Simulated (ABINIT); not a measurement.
# Beyond one shot: MoSe2 (P6_3/mmc)

How far does self-consistency move the gap of MoSe2 (P6_3/mmc)?

Method: PBE and many-body steps on it, plane waves, in ABINIT 10.8.3.

The database entry behind the starting cell has ideal inner coordinates that were not refined, so it need not match the best structure at ambient conditions.

## Step 1: Starting point

The structure is hexagonal, space group P6_3/mmc (No. 194). Conventional cell: a = 3.288 Å, b = 3.288 Å, c = 12.900 Å, α = 90.00°, β = 90.00°, γ = 120.00°. Nearest to Mo lie 6 Se at 2.49 Å. Nearest to Se lie 3 Mo at 2.49 Å. Farther neighbours and most contacts between anions are not listed.

The cell and positions come from the Crystallography Open Database and are kept as given unless a step says otherwise.

## Step 2: Empty states on the mesh, 3×3×1 mesh, 162 bands

This step: ABINIT 10.8.3; DFT, PBE, plane waves, norm-conserving pseudopotentials.

The sums over transitions need many empty states on a uniform mesh; this step solves for them.

File run.abi:

```
acell 3*1.0 Angstrom
rprim 
  3.287999999975 0.000000000006 0.000000000000
  -1.643999999993 2.847491527619 0.000000000000
  0.000000000000 0.000000000000 12.900000000000
ntypat 2
znucl 42 34
natom 6
typat 1 1 2 2 2 2
xred 
  0.333333333333 0.666666666667 0.250000000000
  0.666666666667 0.333333333333 0.750000000000
  0.333333333333 0.666666666667 0.625000000000
  0.666666666667 0.333333333333 0.125000000000
  0.333333333333 0.666666666667 0.875000000000
  0.666666666667 0.333333333333 0.375000000000
pp_dirpath "pseudos"
pseudos "Mo.upf, Se.upf"
ecut 48
ngkpt 3 3 1
nshiftk 1
shiftk 0 0 0
kptopt 1
chksymbreak 0
iscf -2
irdden 1
istwfk *1
nband 162
nbdbuf 14
tolwfr 1e-09
nstep 60
prtvol 0
indata_prefix "in"
outdata_prefix "out"
tmpdata_prefix "tmp"
```

Started as:

```sh
$ OMP_NUM_THREADS=1 mpirun -n 3 abinit run.abi > log
```

Numbers of over 12 decimals in the logs are rounded to 6 here.

The log of the run:

```text
.Version 10.8.3 of ABINIT. v10.8.2 released Aug 2026.

 Symmetries : space group P6_3/m m c (#194); Bravais hP (primitive hexag.)
[... echo of the input left out ...]
== DATASET  1 ==================================================================
-   mpi_nproc: 3, omp_nthreads: 1 (-1 if OMP is not activated)

--- !DatasetInfo
iteration_state: {dtset: 1, }
dimensions: {natom: 6, nkpt: 3, mband: 162, nsppol: 1, nspinor: 1, nspden: 1, mpw: 12966, }
cutoff_energies: {ecut:  48.0, pawecutdg:  -1.0, }
[...]
1.80977    1.83347    1.84159    1.84159    1.84470    1.84581    1.84802    1.85604
   1.86800    1.86801    1.90211    1.90927    1.90930    1.92008    1.92017    1.92835
   1.92880    1.95294
 prteigrs : prtvol=0 or 1, do not print more k-points.

== END DATASET(S) ==============================================================
================================================================================

 -outvars: echo values of variables after computation  --------
            nband         162
             nkpt           3
          spgroup         194
 [... the other variables as echoed above ...]

 Calculation completed.
```

Wall time 1.7 min (3 MPI ranks of Arm Neoverse V1, shared host); peak memory 0.38 GiB.

Numbers from this step:

- gap: 0.8933 eV
- k of the valence top: 0, 0, 0
- k of the conduction bottom: 0.3333, 0.3333, 0
- least direct gap: 1.376 eV
- k points computed: 3
- lowest point of the top converged band, above the valence top: 36.73 eV

On this mesh the gap is 0.893 eV.

The density comes from a self-consistent run that is not shown.

## Step 3: Screening, 3×3×1 mesh, 148 bands, screening to 103.4 eV

The RPA dielectric matrix is built and inverted for each q.

This step: RPA screening on PBE, plane waves, norm-conserving pseudopotentials.

run.abi: that of step 2 with these lines changed.

```diff
@@ -24,10 +24,11 @@
 chksymbreak 0
-iscf -2
-irdden 1
 istwfk *1
-nband 162
-nbdbuf 14
-tolwfr 1e-09
-nstep 60
-prtvol 0
+occopt 1
+irdwfk 1
+optdriver 3
+nband 148
+ecuteps 3.8
+inclvkb 2
+awtr 1
+symchi 1
 indata_prefix "in"
```

Started as:

```sh
$ OMP_NUM_THREADS=1 mpirun -n 4 abinit run.abi > log
```

The log of the run:

```text
.Version 10.8.3 of ABINIT. v10.8.2 released Aug 2026.

 Symmetries : space group P6_3/m m c (#194); Bravais hP (primitive hexag.)
[... echo of the input left out ...]
== DATASET  1 ==================================================================
-   mpi_nproc: 4, omp_nthreads: 1 (-1 if OMP is not activated)

--- !DatasetInfo
iteration_state: {dtset: 1, }
dimensions: {natom: 6, nkpt: 3, mband: 148, nsppol: 1, nspinor: 1, nspden: 1, mpw: 12966, }
cutoff_energies: {ecut:  48.0, pawecutdg:  -1.0, }
electrons: {nelect:   1.24000000E+02, charge:   0.00000000E+00, occopt:   1.00000000E+00, tsmear:   1.00000000E-02, }

 SCREENING: Calculation of the susceptibility and dielectric matrices

 Based on a program developped by R.W. Godby, V. Olevano, G. Onida, and L. Reining.
 Incorporated in ABINIT by V. Olevano, G.-M. Rignanese, and M. Torrent.
.Using double precision arithmetic ; gwpc =  8

[... cell and pseudopotentials left out ...]
--------------------------------------------------------------------------------

 ==== K-mesh for the wavefunctions ====
 Number of points in the irreducible wedge :     3
[... list of points left out ...]
 Together with 24 symmetry operations and time-reversal symmetry
 yields     9 points in the full Brillouin Zone.

 ==== Q-mesh for the screening function ====
 Number of points in the irreducible wedge :     3
[... list of points left out ...]
 Together with 24 symmetry operations and time-reversal symmetry
 yields     9 points in the full Brillouin Zone.

 setmesh: FFT mesh size selected  =    24x   24x  100
          total number of points  =        57600

 vcoul_init : cutoff-mode = AUXILIARY_FUNCTION
 q-points for optical limit:   1
     1)      0.000010    0.000020    0.000030

- screening: taking advantage of time-reversal symmetry
- Maximum band index for partially occupied states nbvw = 62
- Remaining bands to be divided among processors   nbcw = 86
- Number of bands treated by each node ~21

 Number of electrons calculated from density =  124.0000; Expected =  124.0000
 average of density, n =  0.152139
 r_s =    1.1620
 omega_plasma =   37.6250 [eV]

 calculating chi0 at frequencies [eV] :
  1    0.000000E+00    0.000000E+00
  2    0.000000E+00    3.762497E+01

--------------------------------------------------------------------------------
  q-point number  1        q = ( 0.000000, 0.000000, 0.000000) [r.l.u.]
--------------------------------------------------------------------------------
[... chi0 elements left out ...]
 For q-point:  0.000010 0.000020 0.000030
  dielectric constant =  18.7327
  dielectric constant without local fields =  21.0089

  Average fulfillment of the sum rule on Im[epsilon] for q-point    1 :     35.27  [%]
[... wings left out ...]
  q-point number  2        q = ( 0.333333, 0.000000, 0.000000) [r.l.u.]
--------------------------------------------------------------------------------
[... chi0 elements left out ...]
  Average fulfillment of the sum rule on Im[epsilon] for q-point    2 :     33.11  [%]

 [... 1 further q-points ...]
```

It took 74 s on 4 MPI ranks; peak memory 1.8 GiB.

Numbers from this step:

- ε∞ with local fields, on this mesh, along the program's q direction: 18.73
- the same without local fields: 21.01
- plasma frequency: 37.62 eV
- plane waves in the screening matrix: 291

Local fields lower ε∞ by 11 %. On a Γ-centred mesh this coarse the value itself is usually too large, while a short band sum pulls it down.

## Step 4: G0W0

The self-energy is evaluated for the states that the input lists, and the levels follow from it, in one-shot runs by the linearised quasiparticle equation.

This step: G0W0 on PBE, plane waves, norm-conserving pseudopotentials.

run.abi: that of step 3 with these lines changed.

```diff
@@ -27,8 +27,17 @@
 irdwfk 1
-optdriver 3
+optdriver 4
 nband 148
+gwcalctyp 0
+ecutsigx 48
+symsigma 1
+nkptgw 2
+kptgw 
+  0.0000000000 0.0000000000 0.0000000000
+  0.3333333333 0.3333333333 0.0000000000
+bdgw 
+  61 64
+  61 64
 ecuteps 3.8
-inclvkb 2
-awtr 1
-symchi 1
+irdscr 1
+ppmodel 1
 indata_prefix "in"
```

The log of the run:

```text
.Version 10.8.3 of ABINIT. v10.8.2 released Aug 2026.

 Symmetries : space group P6_3/m m c (#194); Bravais hP (primitive hexag.)
[... echo of the input left out ...]
== DATASET  1 ==================================================================
-   mpi_nproc: 4, omp_nthreads: 1 (-1 if OMP is not activated)

--- !DatasetInfo
iteration_state: {dtset: 1, }
dimensions: {natom: 6, nkpt: 3, mband: 148, nsppol: 1, nspinor: 1, nspden: 1, mpw: 12966, }
cutoff_energies: {ecut:  48.0, pawecutdg:  -1.0, }
electrons: {nelect:   1.24000000E+02, charge:   0.00000000E+00, occopt:   1.00000000E+00, tsmear:   1.00000000E-02, }

 SIGMA: Calculation of the GW corrections

 Based on a program developped by R.W. Godby, V. Olevano, G. Onida, and L. Reining.
 Incorporated in ABINIT by V. Olevano, G.-M. Rignanese, and M. Torrent.
.Using double precision arithmetic ; gwpc =  8

[... cell and pseudopotentials left out ...]
--------------------------------------------------------------------------------

 ==== K-mesh for the wavefunctions ====
 Number of points in the irreducible wedge :     3
[... list of points left out ...]
 Together with 24 symmetry operations and time-reversal symmetry
 yields     9 points in the full Brillouin Zone.

 ==== Q-mesh for screening function ====
 Number of points in the irreducible wedge :     3
[... list of points left out ...]
 Together with 24 symmetry operations and time-reversal symmetry
 yields     9 points in the full Brillouin Zone.

 vcoul_init : cutoff-mode = AUXILIARY_FUNCTION
 q-points for optical limit:   1
     1)      0.000010    0.000020    0.000030
 setmesh: FFT mesh size selected  =    36x   36x  160
          total number of points  =       207360

 Number of electrons calculated from density =  124.0000; Expected =  124.0000
 average of density, n =  0.152139
 r_s =    1.1620
 omega_plasma =   37.6250 [eV]

 === KS Band Gaps ===
  >>>> For spin  1
   Minimum direct gap =   1.3759 [eV], located at k-point      :   0.3333  0.3333  0.0000
   Fundamental gap    =   0.8933 [eV], Top of valence bands at :   0.0000  0.0000  0.0000
                                       Bottom of conduction at :   0.3333  0.3333  0.0000
 SIGMA fundamental parameters:
 PLASMON POLE MODEL  1
 number of plane-waves for SigmaX                12965
 number of plane-waves for SigmaC and W            291
 number of plane-waves for wavefunctions         12965
 number of bands                                   148
 number of independent spin polarizations            1
 number of spinorial components                      1
 number of k-points in IBZ                           3
 number of q-points in IBZ                           3
 number of symmetry operations                      24
 number of k-points in BZ                            9
 number of q-points in BZ                            9
 number of frequencies for dSigma/dE                 9
 frequency step for dSigma/dE [eV]                0.25
 number of omega for Sigma on real axis              0
 max omega for Sigma on real axis  [eV]           0.00
 zcut for avoiding poles [eV]                     0.10

 EPSILON^-1 parameters (SCR file):
 dimension of the eps^-1 matrix on file            291
 dimension of the eps^-1 matrix used               291
 number of plane-waves for wavefunctions         12965
 number of bands                                   148
 number of q-points in IBZ                           3
 number of frequencies                               2
 number of real frequencies                          1
 number of imag frequencies                          1

 matrix elements of self-energy operator (all in [eV])

 Perturbative Calculation

--- !SelfEnergy_ee
iteration_state: {dtset: 1, }
kpoint     : [   0.000,    0.000,    0.000, ]
spin       : 1
KS_gap     :    2.414
QP_gap     :    2.901
Delta_QP_KS:    0.486
data: !SigmaeeData |
     Band     E0 <VxcDFT>   SigX SigC(E0)      Z dSigC/dE  Sig(E)    E-E0       E
       61   8.363 -14.845 -17.268   2.512   0.801  -0.248 -14.774   0.071   8.434
       62   9.239 -16.940 -17.760   1.433   0.787  -0.271 -16.457   0.482   9.721
       63  11.653 -16.438 -11.846  -3.376   0.796  -0.257 -15.470   0.968  12.622
       64  11.653 -16.438 -11.846  -3.376   0.796  -0.257 -15.470   0.968  12.622

--- !SelfEnergy_ee
iteration_state: {dtset: 1, }
kpoint     : [   0.333,    0.333,    0.000, ]
spin       : 1
KS_gap     :    1.376
QP_gap     :    1.945
Delta_QP_KS:    0.569
data: !SigmaeeData |
     Band     E0 <VxcDFT>   SigX SigC(E0)      Z dSigC/dE  Sig(E)    E-E0       E
       61   8.583 -16.294 -17.494   1.744   0.786  -0.273 -15.866   0.427   9.010
       62   8.756 -16.800 -17.932   1.754   0.785  -0.274 -16.311   0.488   9.244
       63  10.132 -17.558 -12.754  -3.451   0.781  -0.280 -16.501   1.057  11.189
       64  10.132 -17.558 -12.754  -3.451   0.781  -0.280 -16.501   1.057  11.189

== END DATASET(S) ==============================================================
================================================================================

 -outvars: echo values of variables after computation  --------
           etotal      0.0000000000E+00
            nband         148
             nkpt           3
          spgroup         194
 [... the other variables as echoed above ...]

 Calculation completed.
```

Run time: 13 s. Hardware: 4 MPI ranks; peak memory 1.5 GiB; 51 s of CPU time.

This step gave:

| Property | Result |
| --- | --- |
| G0W0 gap on the points computed | 1.468 eV |
| starting gap on the mesh | 0.8933 eV |
| k of the valence top | 0, 0, 0 |
| k of the conduction bottom | 0.3333, 0.3333, 0 |
| Z at the valence top | 0.787 |
| Z at the conduction bottom | 0.781 |
| least direct G0W0 gap on the computed points | 1.945 eV |

The gap on the mesh goes from 0.89 eV to 1.47 eV, a correction of +0.57 eV.

## Step 5: evGW0, cycle 1

This step: evGW0 on PBE, plane waves, norm-conserving pseudopotentials.

run.abi: that of step 4 with these lines changed.

```diff
@@ -29,12 +29,14 @@
 nband 148
-gwcalctyp 0
+gwcalctyp 10
 ecutsigx 48
 symsigma 1
-nkptgw 2
+nkptgw 3
 kptgw 
   0.0000000000 0.0000000000 0.0000000000
+  0.3333333333 0.0000000000 0.0000000000
   0.3333333333 0.3333333333 0.0000000000
 bdgw 
-  61 64
-  61 64
+  49 68
+  49 68
+  49 68
 ecuteps 3.8
```

The log of the run:

```text
.Version 10.8.3 of ABINIT. v10.8.2 released Aug 2026.

 Symmetries : space group P6_3/m m c (#194); Bravais hP (primitive hexag.)
[... echo of the input left out ...]
== DATASET  1 ==================================================================
-   mpi_nproc: 4, omp_nthreads: 1 (-1 if OMP is not activated)

--- !DatasetInfo
iteration_state: {dtset: 1, }
dimensions: {natom: 6, nkpt: 3, mband: 148, nsppol: 1, nspinor: 1, nspden: 1, mpw: 12966, }
cutoff_energies: {ecut:  48.0, pawecutdg:  -1.0, }
electrons: {nelect:   1.24000000E+02, charge:   0.00000000E+00, occopt:   1.00000000E+00, tsmear:   1.00000000E-02, }

 SIGMA: Calculation of the GW corrections

 Based on a program developped by R.W. Godby, V. Olevano, G. Onida, and L. Reining.
 Incorporated in ABINIT by V. Olevano, G.-M. Rignanese, and M. Torrent.
.Using double precision arithmetic ; gwpc =  8

[... cell and pseudopotentials left out ...]
--------------------------------------------------------------------------------

 ==== K-mesh for the wavefunctions ====
 Number of points in the irreducible wedge :     3
[... list of points left out ...]
 Together with 24 symmetry operations and time-reversal symmetry
 yields     9 points in the full Brillouin Zone.

 ==== Q-mesh for screening function ====
 Number of points in the irreducible wedge :     3
[... list of points left out ...]
 Together with 24 symmetry operations and time-reversal symmetry
 yields     9 points in the full Brillouin Zone.

 vcoul_init : cutoff-mode = AUXILIARY_FUNCTION
 q-points for optical limit:   1
     1)      0.000010    0.000020    0.000030
 setmesh: FFT mesh size selected  =    36x   36x  160
          total number of points  =       207360

 Number of electrons calculated from density =  124.0000; Expected =  124.0000
[...]
--- !SelfEnergy_ee
iteration_state: {dtset: 1, }
kpoint     : [   0.333,    0.000,    0.000, ]
spin       : 1
KS_gap     :    2.733
QP_gap     :    3.307
Delta_QP_KS:    0.573
data: !SigmaeeData |
     Band     E_DFT   <VxcDFT>   E(N-1)  <Hhartree>   SigX  SigC[E(N-1)]    Z     dSigC/dE  Sig[E(N)]  DeltaE  E(N)_pert E(N)_diago
[...]
--- !SelfEnergy_ee
iteration_state: {dtset: 1, }
kpoint     : [   0.333,    0.333,    0.000, ]
spin       : 1
KS_gap     :    1.376
QP_gap     :    1.945
Delta_QP_KS:    0.569
data: !SigmaeeData |
     Band     E_DFT   <VxcDFT>   E(N-1)  <Hhartree>   SigX  SigC[E(N-1)]    Z     dSigC/dE  Sig[E(N)]  DeltaE  E(N)_pert E(N)_diago
[...]
67    11.920   -17.630    11.920    29.550   -12.553    -3.713     0.782    -0.279   -16.564     1.067    12.986    13.284
       68    12.008   -16.669    12.008    28.677   -11.541    -3.803     0.792    -0.263   -15.620     1.049    13.058    13.334

 New Fermi energy :        3.920631E-01 Ha ,    1.066858E+01 eV

 === QP Band Gaps ===
  >>>> For spin  1
   Minimum direct gap =   2.1076 [eV], located at k-point      :   0.3333  0.3333  0.0000
   Fundamental gap    =   1.6342 [eV], Top of valence bands at :   0.0000  0.0000  0.0000
                                       Bottom of conduction at :   0.3333  0.3333  0.0000

 writing QP data on file : out_QPS

 Convergence of QP corrections
 >>>>> For spin  1 <<<<<
.  kptgw no:  1; Maximum DeltaE = (   0.000   0.000) for band index: 15
.  kptgw no:  2; Maximum DeltaE = (   0.000   0.000) for band index: 20
.  kptgw no:  3; Maximum DeltaE = (   0.413  -0.000) for band index: 19

== END DATASET(S) ==============================================================
================================================================================

 -outvars: echo values of variables after computation  --------
           etotal      0.0000000000E+00
            nband         148
             nkpt           3
          spgroup         194
 [... the other variables as echoed above ...]

 Calculation completed.
```

Run time: 65 s. Hardware: 4 MPI ranks; peak memory 2.3 GiB; 4.3 min of CPU time.

Numbers from this step:

- quasiparticle gap on the points computed: 1.635 eV
- gap of the density functional on the mesh: 0.8933 eV
- k of the valence top: 0, 0, 0
- k of the conduction bottom: 0.3333, 0.3333, 0
- Z at the valence top: 0.787
- Z at the conduction bottom: 0.781
- least direct quasiparticle gap on the computed points: 2.108 eV

Against G0W0 in ABINIT (3×3×1 mesh, 148 bands, screening to 103.4 eV, Godby-Needs plasmon pole), the gap moves by +0.167 eV. This first cycle still uses the starting levels; it takes the full correction, at all points of the mesh, and its linearised value is 1.468 eV.

## Step 6: evGW0, cycle 2

The corrected levels of the last cycle go back in.

run.abi: that of step 5 with these lines changed.

```diff
@@ -44,2 +44,3 @@
 ppmodel 1
+irdqps 1
 indata_prefix "in"
```

The log of the run:

```text
.Version 10.8.3 of ABINIT. v10.8.2 released Aug 2026.

 Symmetries : space group P6_3/m m c (#194); Bravais hP (primitive hexag.)
[... echo of the input left out ...]
== DATASET  1 ==================================================================
-   mpi_nproc: 4, omp_nthreads: 1 (-1 if OMP is not activated)

--- !DatasetInfo
iteration_state: {dtset: 1, }
dimensions: {natom: 6, nkpt: 3, mband: 148, nsppol: 1, nspinor: 1, nspden: 1, mpw: 12966, }
cutoff_energies: {ecut:  48.0, pawecutdg:  -1.0, }
[...]
Convergence of QP corrections
 >>>>> For spin  1 <<<<<
.  kptgw no:  1; Maximum DeltaE = ( -14.973  -0.000) for band index: 17
.  kptgw no:  2; Maximum DeltaE = ( -15.756   0.000) for band index: 20
.  kptgw no:  3; Maximum DeltaE = (   0.005   0.000) for band index: 20

== END DATASET(S) ==============================================================
================================================================================

 -outvars: echo values of variables after computation  --------
           etotal      0.0000000000E+00
            nband         148
             nkpt           3
          spgroup         194
 [... the other variables as echoed above ...]

 Calculation completed.
```

Run time: 65 s. Hardware: 4 MPI ranks; peak memory 2.3 GiB.

Numbers from this step:

* quasiparticle gap on the points computed: 1.527 eV
* gap of the density functional on the mesh: 0.8933 eV
* k of the valence top: 0, 0, 0
* k of the conduction bottom: 0.3333, 0.3333, 0
* least direct quasiparticle gap on the computed points: 1.997 eV

Against the cycle before, the gap moves by −0.108 eV.

[end of part 1 of 3]

[Paths, hosts, dates, memory and timing lines, banners, echoed tables and standing remarks are left out of the program output.]

[Logs are printed without paths, hosts, clocks, repeated set-up lines and the standing remarks that a program may print on its own settings, such as how far it seeks lower states.]

[Runs of the session that timed out or met a known fault of the program may be left out.]

[Hosts, paths, dates, database ids (printed as entryN), source tags and the programs' standing remarks are cut or masked in the printed files.]

[G0W0 gaps are taken among the corrected bands and points alone; a level outside them can change the order at an edge.]

[Where the unnamed code stands beside ABINIT at settings called matched, ABINIT's density can come from a denser mesh and the files from another edition; pairs whose starting gaps differed by over 0.03 eV were left out, so agreement reads better than it is.]
